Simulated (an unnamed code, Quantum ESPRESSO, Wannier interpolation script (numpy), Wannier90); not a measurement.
# Spin Hall response of TiMo, part 3 of 3

Aim: the intrinsic spin Hall conductivity of TiMo and its change with filling.

Quantum ESPRESSO and Wannier90; PBE, plane waves, spinors with spin–orbit coupling; Wannier interpolation.

So far. Step 8 (Berry-phase sums): The model follows the run's bands within 1.5 eV of the Fermi energy to 29 meV r.m.s. and 124 meV at worst, inside the 50 and 400 meV that were set as limits. Step 8 (Berry-phase sums): On the meshes from coarse to fine the spin Hall component z:xy at 300 K reads -75, -77 and -74 (hbar/e) S/cm. The last step changes it by about 4 %.

## Step 9: Spin Hall conductivity by postw90

Level of this step: PBE plane-wave DFT on spinors with spin-orbit coupling, PseudoDojo norm-conserving fully relativistic potentials; Wannier interpolation, rigid bands, intrinsic parts (Wannier90).

postw90 gives one component by its own formula, as a check of size and sign.

w.win reads:

```
(the same file with)
berry = true
berry_task = shc
shc_method = qiao
berry_kmesh = 20 20 12
shc_alpha = 1
shc_beta = 2
shc_gamma = 3
kubo_adpt_smr = false
kubo_smr_fixed_en_width = 0.02
fermi_energy_min = 16.3892
fermi_energy_max = 18.3892
fermi_energy_step = 0.1
```

On the command line:

```bash
> OMP_NUM_THREADS=1 mpirun -n 4 postw90.x w > shc.out
```

What it wrote:

```text
[excerpt: banners, tables of k-points and intermediate centres left out]
                                    SYSTEM
                                    ------
                              Lattice Vectors (Ang)
                    a_1     1.593572  -2.360423   0.000000
                    a_2     1.593572   2.360423   0.000000
                    a_3     0.000000   0.000000   4.250722
                   Unit Cell Volume:      31.97821  (Ang^3)
                        Reciprocal-Space Vectors (Ang^-1)
                    b_1     1.971416  -1.330945   0.000000
                    b_2     1.971416   1.330945  -0.000000
                    b_3    -0.000000   0.000000   1.478146
 *----------------------------------------------------------------------------*
 |   Site       Fractional Coordinate          Cartesian Coordinate (Ang)     |
 +----------------------------------------------------------------------------+
 | ti   1   0.50000   0.50000   0.50000   |    1.59357   0.00000   2.12536    |
 | mo   1   0.00000   0.00000   0.00000   |    0.00000   0.00000   0.00000    |
 *----------------------------------------------------------------------------*
 *-------------------------------- POSTW90 -----------------------------------*
 |  Number of Wannier Functions               :                36             |
 |  Number of electrons per state             :                 1             |
 |  Scissor shift applied to conduction bands :             0.000             |
 |  Number of valence bands                   :       not defined             |
 |  Fermi energy     :      21 steps from   16.389 to   18.389 eV             |
 |  Output verbosity (1=low, 5=high)          :                 1             |
 |  Timing Level (1=low, 5=high)              :                 1             |
[... cut ...]
 +----------------------------------------------------------------------------+
 | Completeness relation is fully satisfied [Eq. (B1), PRB 56, 12847 (1997)]  |
 +----------------------------------------------------------------------------+
 |                  b_k Vectors (Ang^-1) and Weights (Ang^2)                  |
 |                  ----------------------------------------                  |
 |            No.         b_k(x)      b_k(y)      b_k(z)        w_b           |
 |            ---        --------------------------------     --------        |
 +----------------------------------------------------------------------------+
 |                           b_k Directions (Ang^-1)                          |
 |                           -----------------------                          |
 |            No.           x           y           z                         |
 |            ---        --------------------------------                     |
 +----------------------------------------------------------------------------+
 Reading restart information from file w.chk :
 written on   at 01:11:24 ... done
 Reading overlaps from w.mmn in get_AA_R
 Reading spin matrices from w.spn in get_SS_R : Created
 Reading spin matrices from w.spn in get_SHC_R : Created
 Reading overlaps from w.mmn in get_SHC_R
 Properties calculated in module  b e r r y
   * Spin Hall Conductivity
     Qiao's SHC (Phys.Rev.B 98.214402)
     Fermi energy scan
 Calculation started
   k-points       wall      diff
 Interpolation grid: 20 20 12
 Using fixed smearing
       fixed smearing width    0.020 eV
 Output data files related to Spin Hall conductivity:
   * w-shc-fermiscan.dat
 All done: postw90 exiting
```

T = 0 K, mesh [20, 20, 12]. The spin Hall conductivity, z:xy by shift of the Fermi energy, zero at the Fermi energy typed for the model:

```
shift of the Fermi energy (eV)  spin Hall conductivity, z:xy ((hbar/e) S/cm)
                        -1.000                                          -161
                        -0.900                                         -97.2
                        -0.800                                         -1728
                        -0.700                                          -234
                        -0.600                                          -263
                        -0.500                                          -518
                        -0.400                                          -185
                        -0.300                                          -224
                        -0.200                                         -98.6
                        -0.100                                           460
                         0.000                                          -154
                         0.100                                          -8.6
                         0.200                                         -67.1
                         0.300                                           -80
                         0.400                                          -130
                         0.500                                          -278
                         0.600                                          -239
                         0.700                                          -272
                         0.800                                          -633
                         0.900                                          -219
                         1.000                                          -169
```

The scan is centred on the Fermi energy typed for the model. At zero temperature and on this coarse mesh it is a rough check: at zero shift it gives -154, and the dense sum at 300 K gave -73.9 for this component, at a Fermi energy moved by -29 meV.

## Step 10: A check by hand

The volume an atom is 15.99 Å³, and its cube root, d = 2.52 Å, serves as a length scale. One conductance quantum over that length gives (e²/h)/d = 3.874×10⁻⁵ S / 2.52×10⁻⁸ cm = 1537 S/cm. The computed -74 (ħ/e) × S/cm is -0.05 of that. For a sample with a resistivity of 50 μΩ cm (σ = 2×10⁴ S/cm, a value assumed for the example) the spin Hall angle, θ = (2e/ħ) σ_s/σ, would be 2 × -74/20000 = -0.74 %; authors who leave out the factor 2 quote half of that.

## Step 11: Outcome

```yaml
spin_hall_conductivity_z_xy_spin_current_field_at_300_k: -74 (hbar/e) S/cm
orbital_hall_conductivity_z_xy_at_300_k_atom_centred_l_of_d_and_f_shells_and_p_of_p_block_atoms: 3355 (hbar/e) S/cm
wannier_functions: 36, miss along the path 29 meV r.m.s. near the Fermi energy
```

In words: The spin Hall conductivity z:xy is -74 (hbar/e) S/cm, a small value. Within ±1.0 eV this spin Hall component is largest in size, about -478, with the Fermi energy shifted by -0.60 eV; away from zero shift the mesh wasn't checked. The largest component of the tensor is another one, y:xz with 342 on the last mesh and 357 on the one before. Only the intrinsic part is computed; wherever there are carriers, scattering adds side-jump and skew parts of either sign. The cell comes from a database of computed structures and need not be a phase that has been made.

[Logs and program files are shortened in this print: banners, set-up blocks, solver, clock and traceback lines can be left out without a mark of their own.]

[Logs are printed without paths, hosts, clocks, repeated set-up lines and the standing remarks that a program may print on its own settings, such as how far it seeks lower states.]

[Hosts, paths, dates, database ids (printed as entryN), source tags and the programs' standing remarks are cut or masked in the printed files.]

[Where a cell is said to come from a database of computed structures, the database is the Materials Project.]

[Lattice constants of own cells that a recipe calls measured were typed without a cited source.]

[This study's Quantum ESPRESSO runs used version 7.5.]
